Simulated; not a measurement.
Entries from a set of simulations; values are calculated unless marked as measured. Some values are withheld and marked by numbers in brackets.

**Ba2YFe3O8: parallel and opposed starts**

It takes space group P4/mmm (No. 123, tetragonal). The conventional cell has a = 3.969 Å, b = 3.969 Å, c = 12.093 Å, α = 90.00°, β = 90.00°, γ = 90.00°. Nearest to Ba lie 12 O at 2.79 to 3.33 Å. Nearest to Y lie 8 O at 2.43 Å. Nearest to Fe lie 5 O at 1.87 to 2.06 Å. Nearest to Fe lie 6 O at 1.98 to 2.23 Å. O has 2 Fe at 2.06 Å and 2 Y at 2.43 Å and 2 Ba at 3.33 Å nearest. O has 2 Fe at 1.98 Å and 4 Ba at 2.79 Å nearest. Farther neighbours and most contacts between anions are not listed.

| Item | Value |
| --- | --- |
| method | PBEsol with U = 4.5 eV on Fe d; plane-wave spin-polarised DFT, collinear, default PAW files, self-consistent single point (and 2 further levels or steps) |
| program | unnamed code |
| settings of one run | cutoff 420 eV, 8×8×4 k-mesh, Fermi-Dirac occupations, smearing width 0.02 eV, start orbitals atoms, PAW set soft 2 |
| cost | 6 runs, 37 min in all on 8 threads of Arm Neoverse N1, shared host (the runs of this entry) |
| notes | In doubt: warnings of the run leave room for a lower electronic state (in some of the runs), so energies may not be the lowest and differences between runs may mislead. The program’s warnings: filled band counts differ across k points and symmetry narrowed by occupation matrices. Functional: PBEsol with U = 4.5 eV on Fe d. The cell is a computed entry of a database, at its computed volume; whether it is the phase that this substance takes at low temperature was not checked, so the results belong to this structure alone |
| lowest state found | ferrimagnetic (initial ferri +−+) |
| largest site moment in that state | [1] |
| net moment a cell in that state | 5 μB |
| next state | ferrimagnetic, 43.9 meV a magnetic atom higher |

Q: Give the missing entries.

[1] largest site moment in that state (Ba2YFe3O8): 3.82 μB. Of the runs that finished, the ferrimagnetic state from the start «ferri +−+» lies lowest, with moments up to 3.82 μB, 44 meV a magnetic atom below the next, another ferrimagnetic state.

[Hosts, paths, dates, database ids (printed as entryN), source tags and the programs' standing remarks are cut or masked in the printed files.]

[Where a cell is said to come from a database of computed structures, the database is the Materials Project.]
